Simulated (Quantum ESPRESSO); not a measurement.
# VAu4: orders under volume

How does volume change the magnetic state of VAu4?

Main program and level: Quantum ESPRESSO 7.5; PBE; plane waves with GBRV 1.5 PBE potentials, no spin-orbit coupling.

### 1. The structure

Symmetry: I4/m, No. 87, tetragonal system. Conventional cell: a = 6.491 Å, b = 6.491 Å, c = 4.030 Å, α = 90.00°, β = 90.00°, γ = 90.00°. Nearest to V lie 12 Au at 2.86 to 2.90 Å. Nearest to Au lie 9 Au at 2.83 to 2.98 Å and 3 V at 2.86 to 2.90 Å. Farther neighbours are not listed.

The cell comes from Materials Project 2023-11-01, a database of computed structures, and need not be the stable phase.

### 2. Volume 0.92, ferro +

All lengths scale alike; the factor is that of the volume. Atoms keep their fractional places. Seeded atoms are those given a starting moment.

Contents of pw.in:

```
&CONTROL
  calculation = 'scf'
  prefix = 'pwscf'
  outdir = './tmp'
  pseudo_dir = './pseudo'
  disk_io = 'nowf'
  tprnfor = .true.
  tstress = .true.
/
&SYSTEM
  ibrav = 0
  celldm(1) = 8
  nat = 5
  ntyp = 2
  ecutwfc = 40
  ecutrho = 280
  nbnd = 39
  occupations = 'smearing'
  smearing = 'fd'
  degauss = 0.00367493
  nspin = 2
  starting_magnetization(1) = 0.1154
  starting_magnetization(2) = 0
/
&ELECTRONS
  conv_thr = 1d-08
  electron_maxstep = 150
  mixing_beta = 0.3
/
ATOMIC_SPECIES
V      50.9415 v_pbe_v1.4.uspp.F.UPF
Au    196.9666 au_pbe_v1.uspp.F.UPF
CELL_PARAMETERS alat
  -0.7456295960723    0.7456295960723    0.4629341779065
   0.7456295960723   -0.7456295960723    0.4629341779065
   0.7456295960723    0.7456295960723   -0.4629341779065
ATOMIC_POSITIONS crystal
V       0.0000000000    0.0000000000    0.0000000000
Au      0.6034164200    0.2047435500    0.8081599700
Au      0.3965835800    0.7952564500    0.1918400300
Au      0.2047435500    0.3965835800    0.6013271300
Au      0.7952564500    0.6034164200    0.3986728700
K_POINTS automatic
8 8 8 0 0 0
```

Run with:

```sh
OMP_NUM_THREADS=1 mpirun -n 4 pw.x -nk 4 -in pw.in > pw.out
```

What it wrote:

```text
Program PWSCF v.7.5 starts

     Message from routine setup:
     using ibrav=0 with symmetry is DISCOURAGED, use correct ibrav instead

     K-points division:     npool     =       4
     Subspace diagonalization in iterative solution of the eigenvalue problem:

     bravais-lattice index     =            0
     lattice parameter (alat)  =       8.0000  a.u.
     unit-cell volume          =     527.1030 (a.u.)^3
     number of atoms/cell      =            5
     number of atomic types    =            2
     number of electrons       =        57.00
     number of Kohn-Sham states=           39
     kinetic-energy cutoff     =      40.0000  Ry
     charge density cutoff     =     280.0000  Ry
     scf convergence threshold =      1.0E-08
     mixing beta               =       0.3000
     number of iterations used =            8  plain     mixing
     Exchange-correlation= SLA  PW   PBE  PBE
                           (   1   4   3   4   0   0   0)

     celldm(1)=   8.000000  celldm(2)=   0.000000  celldm(3)=   0.000000
     celldm(4)=   0.000000  celldm(5)=   0.000000  celldm(6)=   0.000000

     crystal axes: (cart. coord. in units of alat)
               a(1) = (  -0.745630   0.745630   0.462934 )
               a(2) = (   0.745630  -0.745630   0.462934 )
               a(3) = (   0.745630   0.745630  -0.462934 )

     reciprocal axes: (cart. coord. in units 2 pi/alat)
               b(1) = ( -0.000000  0.670574  1.080067 )
               b(2) = (  0.670574 -0.000000  1.080067 )
               b(3) = (  0.670574  0.670574  0.000000 )

     PseudoPot. # 1 for V  read from file:
     v_pbe_v1.4.uspp.F.UPF
     Pseudo is Ultrasoft + core correction, Zval = 13.0

     PseudoPot. # 2 for Au read from file:
     au_pbe_v1.uspp.F.UPF
     Pseudo is Ultrasoft + core correction, Zval = 11.0

     atomic species   valence    mass     pseudopotential
     V                13.00    50.94150     V ( 1.00)
     Au               11.00   196.96660     Au( 1.00)

     Starting magnetic structure
     atomic species   magnetization
     V               0.115
     Au              0.000

      8 Sym. Ops., with inversion, found

   Cartesian axes

     site n.     atom                  positions (alat units)
         1        V      tau(   1) = (   0.0000000   0.0000000   0.0000000  )
         2        Au     tau(   2) = (   0.3053257   0.8998503  -0.0000000  )
         3        Au     tau(   3) = (   0.4403039  -0.1542207   0.4629342  )
         4        Au     tau(   4) = (   0.5914089   0.3053257  -0.0000000  )
         5        Au     tau(   5) = (   0.1542207   0.4403039   0.4629342  )

     number of k points=    78  Fermi-Dirac smearing, width (Ry)=  0.0037
                       cart. coord. in units 2pi/alat
        k(    1) = (   0.0000000   0.0000000   0.0000000), wk =   0.0019531
        k(    2) = (   0.0838218   0.0838218   0.0000000), wk =   0.0078125
        k(    3) = (   0.1676436   0.1676436   0.0000000), wk =   0.0078125
        k(    4) = (   0.2514653   0.2514653   0.0000000), wk =   0.0078125
        k(    5) = (  -0.3352871  -0.3352871   0.0000000), wk =   0.0039062
        [... 73 further k-points ...]

     Dense  grid:    41759 G-vectors     FFT dimensions: (  50,  50,  50)

     Smooth grid:    18047 G-vectors     FFT dimensions: (  40,  40,  40)

     Generating pointlists ...
     new r_m :   0.2711 (alat units)  2.1689 (a.u.) for type    1
     new r_m :   0.2685 (alat units)  2.1479 (a.u.) for type    2

     Initial potential from superposition of free atoms

     starting charge      56.9983, renormalised to      57.0000

     negative rho (up, down):  5.219E-04 4.129E-04
     Starting wfcs are   46 randomized atomic wfcs

     Self-consistent Calculation

     iteration #  1     ecut=    40.00 Ry     beta= 0.30
     Davidson diagonalization with overlap
     ethr =  1.00E-02,  avg # of iterations =  3.9

     negative rho (up, down):  2.355E-04 4.505E-04

     total energy              =    -603.73026525 Ry
     estimated scf accuracy    <       3.33956516 Ry

     total magnetization       =     2.01 Bohr mag/cell
     absolute magnetization    =     2.11 Bohr mag/cell

     iteration #  2     ecut=    40.00 Ry     beta= 0.30
     Davidson diagonalization with overlap
     ethr =  5.86E-03,  avg # of iterations =  2.1

     negative rho (up, down):  3.422E-04 5.298E-04

     total energy              =    -604.76675574 Ry
     estimated scf accuracy    <       5.61902244 Ry

     total magnetization       =     0.14 Bohr mag/cell
     absolute magnetization    =     0.16 Bohr mag/cell

     [... further iterations left out ...]

     iteration # 15     ecut=    40.00 Ry     beta= 0.30
     Davidson diagonalization with overlap
     ethr =  6.47E-10,  avg # of iterations =  2.0

     negative rho (up, down):  9.382E-05 1.324E-03

     total energy              =    -605.00377349 Ry
     estimated scf accuracy    <       0.00000012 Ry

     total magnetization       =     1.79 Bohr mag/cell
     absolute magnetization    =     1.98 Bohr mag/cell

     iteration # 16     ecut=    40.00 Ry     beta= 0.30
     Davidson diagonalization with overlap
     ethr =  2.19E-10,  avg # of iterations =  2.0

     negative rho (up, down):  9.378E-05 1.324E-03

     Magnetic moment per site  (integrated on atomic sphere of radius R)
     atom   1 (R=0.271)  charge= 11.4758  magn=  1.6602
     atom   2 (R=0.268)  charge=  9.1144  magn=  0.0064
     atom   3 (R=0.268)  charge=  9.1144  magn=  0.0064
     atom   4 (R=0.268)  charge=  9.1144  magn=  0.0064
     atom   5 (R=0.268)  charge=  9.1144  magn=  0.0064

     End of self-consistent calculation

     Number of k-points >= 100: set verbosity='high' to print the bands.

     the Fermi energy is    17.3038 ev

!    total energy              =    -605.00377354 Ry
     estimated scf accuracy    <          6.8E-09 Ry
     smearing contrib. (-TS)   =      -0.00219035 Ry
     internal energy E=F+TS    =    -605.00158319 Ry

     The total energy is F=E-TS. E is the sum of the following terms:
     one-electron contribution =      -2.41723914 Ry
     hartree contribution      =      64.20215876 Ry
     xc contribution           =    -268.92406428 Ry
     ewald contribution        =    -397.86243853 Ry

     total magnetization       =     1.79 Bohr mag/cell
     absolute magnetization    =     1.98 Bohr mag/cell

     convergence has been achieved in  16 iterations

     negative rho (up, down):  9.378E-05 1.324E-03

     Forces acting on atoms (cartesian axes, Ry/au):

     atom    1 type  1   force =     0.00000000   -0.00000000    0.00000000
     atom    2 type  2   force =     0.00002525   -0.00036954   -0.00000000
     atom    3 type  2   force =    -0.00002525    0.00036954   -0.00000000
     atom    4 type  2   force =     0.00036954    0.00002525    0.00000000
     atom    5 type  2   force =    -0.00036954   -0.00002525   -0.00000000

     Total force =     0.000741     Total SCF correction =     0.000091
     SCF correction compared to forces is large: reduce conv_thr to get better values

     Computing stress (Cartesian axis) and pressure

     negative rho (up, down):  9.378E-05 1.324E-03
          total   stress  (Ry/bohr**3)                   (kbar)     P=      174.10
   0.00118122  -0.00000000   0.00000000          173.76       -0.00        0.00
  -0.00000000   0.00118122  -0.00000000           -0.00      173.76       -0.00
   0.00000000   0.00000000   0.00118806            0.00        0.00      174.77

=------------------------------------------------------------------------------=
   JOB DONE.
=------------------------------------------------------------------------------=
```

It took 2.2 min on 4 MPI ranks of Arm Neoverse V1, shared host; peak memory 0.7 GiB.

Spin moment in the atom's sphere by atom:

```
atom  spin moment in the atom's sphere (μB)
  V1                                   1.66
 Au2                                   0.01
 Au3                                   0.01
 Au4                                   0.01
 Au5                                   0.01
```

Read from the output:

```
smearing term TS       : 0.02980 eV
pressure               : 17.41 GPa
magnetization          : 1.791 μB
absolute magnetization : 1.979 μB
final state            : ferromagnetic
```

### 3. Volume 0.92, antiferro q=(0,0,1/2) +-

The wavevector q is in fractions of the reciprocal vectors of the crystal's primitive cell, as the cells of these inputs are built from it; moments change sign between cells as cos(2π q·R).

Contents of pw.in:

```
&CONTROL
  calculation = 'scf'
  prefix = 'pwscf'
  outdir = './tmp'
  pseudo_dir = './pseudo'
  disk_io = 'nowf'
  tprnfor = .true.
  tstress = .true.
/
&SYSTEM
  ibrav = 0
  celldm(1) = 8
  nat = 10
  ntyp = 3
  ecutwfc = 40
  ecutrho = 280
  nbnd = 72
  occupations = 'smearing'
  smearing = 'fd'
  degauss = 0.00367493
  nspin = 2
  starting_magnetization(1) = 0.1154
  starting_magnetization(2) = -0.1154
  starting_magnetization(3) = 0
/
&ELECTRONS
  conv_thr = 2d-08
  electron_maxstep = 150
  mixing_beta = 0.3
/
ATOMIC_SPECIES
V1     50.9415 v_pbe_v1.4.uspp.F.UPF
V2     50.9415 v_pbe_v1.4.uspp.F.UPF
Au    196.9666 au_pbe_v1.uspp.F.UPF
CELL_PARAMETERS alat
  -0.7456295960723    0.7456295960723    0.4629341779065
   0.7456295960723   -0.7456295960723    0.4629341779065
   1.4912591921422    1.4912591921422   -0.9258683558131
ATOMIC_POSITIONS crystal
V1      0.0000000000    0.0000000000    0.0000000000
V2      0.0000000000    0.0000000000    0.5000000000
Au      0.6034164200    0.2047435500    0.4040799850
Au      0.6034164200    0.2047435500    0.9040799850
Au      0.3965835800    0.7952564500    0.0959200150
Au      0.3965835800    0.7952564500    0.5959200150
Au      0.2047435500    0.3965835800    0.3006635650
Au      0.2047435500    0.3965835800    0.8006635650
Au      0.7952564500    0.6034164200    0.1993364350
Au      0.7952564500    0.6034164200    0.6993364350
K_POINTS automatic
8 8 4 0 0 0
```

What it wrote:

```text
     [... lines left out ...]
Program PWSCF v.7.5 starts
     [... lines left out ...]
     number of atoms/cell      =           10
     [... lines left out ...]
     number of electrons       =       114.00
     number of Kohn-Sham states=           72
     kinetic-energy cutoff     =      40.0000  Ry
     charge density cutoff     =     280.0000  Ry
     scf convergence threshold =      2.0E-08
     [... lines left out ...]
      4 Sym. Ops., with inversion, found
     [... lines left out ...]
     number of k points=    78  Fermi-Dirac smearing, width (Ry)=  0.0037
     [... lines left out ...]
     iteration # 20     ecut=    40.00 Ry     beta= 0.30
     [... lines left out ...]
     Magnetic moment per site  (integrated on atomic sphere of radius R)
     atom   1 (R=0.271)  charge= 11.4853  magn=  1.8903
     atom   2 (R=0.271)  charge= 11.4853  magn= -1.8903
     atom   3 (R=0.268)  charge=  9.1155  magn= -0.0221
     atom   4 (R=0.268)  charge=  9.1155  magn=  0.0220
     atom   5 (R=0.268)  charge=  9.1155  magn=  0.0220
     atom   6 (R=0.268)  charge=  9.1155  magn= -0.0221
     atom   7 (R=0.268)  charge=  9.1157  magn= -0.0023
     atom   8 (R=0.268)  charge=  9.1157  magn=  0.0023
     atom   9 (R=0.268)  charge=  9.1157  magn=  0.0023
     atom  10 (R=0.268)  charge=  9.1157  magn= -0.0023
     [... lines left out ...]
     the Fermi energy is    17.3446 ev
!    total energy              =   -1210.01124468 Ry
     estimated scf accuracy    <       0.00000001 Ry
     smearing contrib. (-TS)   =      -0.00510200 Ry
     [... lines left out ...]
     total magnetization       =    -0.00 Bohr mag/cell
     absolute magnetization    =     4.58 Bohr mag/cell
     convergence has been achieved in  20 iterations
     [... lines left out ...]
     Total force =     0.003994     Total SCF correction =     0.000060
     [... lines left out ...]
          total   stress  (Ry/bohr**3)                   (kbar)     P=      180.31
     [... lines left out ...]
```

Run time: 12 min. Hardware: 4 MPI ranks; peak memory 1.7 GiB; 48 min of CPU time.

Spin moment in the atom's sphere by atom:

```
atom  spin moment in the atom's sphere (μB)
  V1                                   1.89
  V2                                  -1.89
 Au3                                  -0.02
 Au4                                   0.02
 Au5                                   0.02
 Au6                                  -0.02
 Au7                                   0.00
 Au8                                   0.00
 Au9                                   0.00
Au10                                   0.00
```

This step gave:

```yaml
smearing_term_ts: 0.06942 eV
pressure: 18.03 GPa
magnetization: 0 μB
absolute_magnetization: 4.578 μB
final_state: antiferromagnetic
```

### 4. Volume 0.92, no spin polarisation

Contents of pw.in:

```
&CONTROL
  calculation = 'scf'
  prefix = 'pwscf'
  outdir = './tmp'
  pseudo_dir = './pseudo'
  disk_io = 'nowf'
  tprnfor = .true.
  tstress = .true.
/
&SYSTEM
  ibrav = 0
  celldm(1) = 8
  nat = 5
  ntyp = 2
  ecutwfc = 40
  ecutrho = 280
  nbnd = 38
  occupations = 'smearing'
  smearing = 'fd'
  degauss = 0.00367493
/
&ELECTRONS
  conv_thr = 1d-08
  electron_maxstep = 150
  mixing_beta = 0.3
/
ATOMIC_SPECIES
V      50.9415 v_pbe_v1.4.uspp.F.UPF
Au    196.9666 au_pbe_v1.uspp.F.UPF
CELL_PARAMETERS alat
  -0.7456295960723    0.7456295960723    0.4629341779065
   0.7456295960723   -0.7456295960723    0.4629341779065
   0.7456295960723    0.7456295960723   -0.4629341779065
ATOMIC_POSITIONS crystal
V       0.0000000000    0.0000000000    0.0000000000
Au      0.6034164200    0.2047435500    0.8081599700
Au      0.3965835800    0.7952564500    0.1918400300
Au      0.2047435500    0.3965835800    0.6013271300
Au      0.7952564500    0.6034164200    0.3986728700
K_POINTS automatic
8 8 8 0 0 0
```

What it wrote:

```text
     [... lines left out ...]
Program PWSCF v.7.5 starts
     [... lines left out ...]
     number of atoms/cell      =            5
     [... lines left out ...]
     number of electrons       =        57.00
     number of Kohn-Sham states=           38
     kinetic-energy cutoff     =      40.0000  Ry
     charge density cutoff     =     280.0000  Ry
     scf convergence threshold =      1.0E-08
     [... lines left out ...]
      8 Sym. Ops., with inversion, found
     [... lines left out ...]
     number of k points=    78  Fermi-Dirac smearing, width (Ry)=  0.0037
     [... lines left out ...]
     iteration # 15     ecut=    40.00 Ry     beta= 0.30
     [... lines left out ...]
     the Fermi energy is    17.4674 ev
!    total energy              =    -604.98566843 Ry
     estimated scf accuracy    <          2.4E-10 Ry
     smearing contrib. (-TS)   =      -0.00477285 Ry
     [... lines left out ...]
     convergence has been achieved in  15 iterations
     [... lines left out ...]
     Total force =     0.010536     Total SCF correction =     0.000034
     [... lines left out ...]
          total   stress  (Ry/bohr**3)                   (kbar)     P=      157.51
     [... lines left out ...]
```

Run time: 65 s. Hardware: 4 MPI ranks; peak memory 0.56 GiB; 4.3 min of CPU time.

This step gave:

```
smearing term TS : 0.06494 eV
pressure         : 15.75 GPa
final state      : non-magnetic (no spin polarisation)
```

### 5. Volume 1.08, ferro +

Changes to pw.in since step 4:

```diff
@@ -16,3 +16,3 @@
   ecutrho = 280
-  nbnd = 38
+  nbnd = 39
   occupations = 'smearing'
@@ -20,2 +20,5 @@
   degauss = 0.00367493
+  nspin = 2
+  starting_magnetization(1) = 0.1154
+  starting_magnetization(2) = 0
 /
@@ -30,5 +33,5 @@
 CELL_PARAMETERS alat
-  -0.7456295960723    0.7456295960723    0.4629341779065
-   0.7456295960723   -0.7456295960723    0.4629341779065
-   0.7456295960723    0.7456295960723   -0.4629341779065
+  -0.7865658991999    0.7865658991999    0.4883500330924
+   0.7865658991999   -0.7865658991999    0.4883500330924
+   0.7865658991999    0.7865658991999   -0.4883500330924
 ATOMIC_POSITIONS crystal
```

What it wrote:

```text
     [... lines left out ...]
Program PWSCF v.7.5 starts
     [... lines left out ...]
     number of atoms/cell      =            5
     [... lines left out ...]
     number of electrons       =        57.00
     number of Kohn-Sham states=           39
     kinetic-energy cutoff     =      40.0000  Ry
     charge density cutoff     =     280.0000  Ry
     scf convergence threshold =      1.0E-08
     [... lines left out ...]
      8 Sym. Ops., with inversion, found
     [... lines left out ...]
     number of k points=    78  Fermi-Dirac smearing, width (Ry)=  0.0037
     [... lines left out ...]
     iteration # 18     ecut=    40.00 Ry     beta= 0.30
     [... lines left out ...]
     Magnetic moment per site  (integrated on atomic sphere of radius R)
     atom   1 (R=0.286)  charge= 11.5193  magn=  2.1630
     atom   2 (R=0.283)  charge=  9.3793  magn= -0.0079
     atom   3 (R=0.283)  charge=  9.3793  magn= -0.0079
     atom   4 (R=0.283)  charge=  9.3793  magn= -0.0079
     atom   5 (R=0.283)  charge=  9.3793  magn= -0.0079
     [... lines left out ...]
     the Fermi energy is    13.7666 ev
!    total energy              =    -605.02043748 Ry
     estimated scf accuracy    <          7.6E-09 Ry
     smearing contrib. (-TS)   =      -0.00334505 Ry
     [... lines left out ...]
     total magnetization       =     2.27 Bohr mag/cell
     absolute magnetization    =     2.54 Bohr mag/cell
     convergence has been achieved in  18 iterations
     [... lines left out ...]
     Total force =     0.006145     Total SCF correction =     0.000125
     [... lines left out ...]
          total   stress  (Ry/bohr**3)                   (kbar)     P=      -74.86
     [... lines left out ...]
```

Run time: 2.6 min. Hardware: 4 MPI ranks; peak memory 0.97 GiB.

Read from the output:

```
smearing term TS       : 0.04551 eV
pressure               : -7.486 GPa
magnetization          : 2.273 μB
absolute magnetization : 2.538 μB
final state            : ferromagnetic
largest moment         : 2.163 μB
```

(Part 1 of 2 ends here.)

[Logs and program files are shortened in this print: banners, set-up blocks, solver, clock and traceback lines can be left out without a mark of their own.]

[Logs are printed without paths, hosts, clocks, repeated set-up lines and the standing remarks that a program may print on its own settings, such as how far it seeks lower states.]

[Hosts, paths, dates, database ids (printed as entryN), source tags and the programs' standing remarks are cut or masked in the printed files.]

[Where a cell is said to come from a database of computed structures, the database is the Materials Project.]
